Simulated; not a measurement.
## BP (F-43m): energy less the reference against strain, fitted and tested on a withheld row

System: BP (F-43m), 1 B and 1 P in the cell. From the study “BP (F-43m) under biaxial strain in the (111) plane”.

Method: DFT LDA, scalar-relativistic, plane waves, PAW; PAW set soft_1. Settings shared by all rows: cutoff 420 eV. The PAW files were made for PBE; the program adapts parts of them to the functional of the run, but their partial waves stay those of PBE, an approximation that was not tested in this session. Only the zone centre was solved, so an instability at another wavevector cannot show here.

Stress is positive in compression; energies are extrapolated to zero smearing, and E0 is that at rest; the axis is the normal of the plane; the edges not held and the atoms are relaxed in each cell.

Computed values, one withheld:

| strain (%) | energy less the reference (meV/atom) |
| --- | --- |
| -4 | ? |
| -3 | 31.98 |
| -2 | 13.92 |
| -1 | 3.41 |
| 0 | 0.00 |
| 1 | 3.26 |
| 2 | 12.74 |
| 3 | 28.01 |
| 4 | 48.66 |

**Question.** What energy less the reference should the row at strain = -4 % hold? Fit a suitable law to the other rows.

**Law.** Counted from rest, the energy starts with the square of the strain, and a cubic term holds the first anharmonic part. In symbols, E = c2 x² + c3 x³, x in %, with energy less the reference in meV/atom.

**Fit.** Least squares on 7 rows gives c2 = 3.3335 and c3 = -0.073189.

| strain (%) | computed | fit | computed − fit |
| --- | --- | --- | --- |
| -3 | 31.98 | 31.978 | 0.002 |
| -2 | 13.92 | 13.920 | 0.000 |
| -1 | 3.41 | 3.407 | 0.003 |
| 1 | 3.26 | 3.260 | 0.000 |
| 2 | 12.74 | 12.748 | -0.008 |
| 3 | 28.01 | 28.025 | -0.015 |
| 4 | 48.66 | 48.652 | 0.008 |

The cubic term is negative, so stretching costs less than compression of the same size.

**Prediction.** At strain = -4 % the law predicts 58.020 meV/atom. The computed value is 58.08 meV/atom, 0.060 above the prediction. The row lies beyond the fitted rows, so this is an extrapolation. The miss is 8 times the rms residual of the fit, 0.007.

Wall times in the study that this comes from, which may hold more runs than are used here (LDA, BP, 2 atoms, cutoff 420 eV), all on 4 threads of Arm Neoverse N1, shared host:

| run | k-mesh | runs | wall time |
| --- | --- | --- | --- |
| cell relaxation | 10×10×10 | 1 | 3.3 s |
| cell relaxation | 12×12×12 | 9 | 3.5 to 11 s each |
| DFPT phonons | 12×12×12 | 9 | 17 to 24 s each |

[Hosts, paths, dates, database ids (printed as entryN), source tags and the programs' standing remarks are cut or masked in the printed files.]
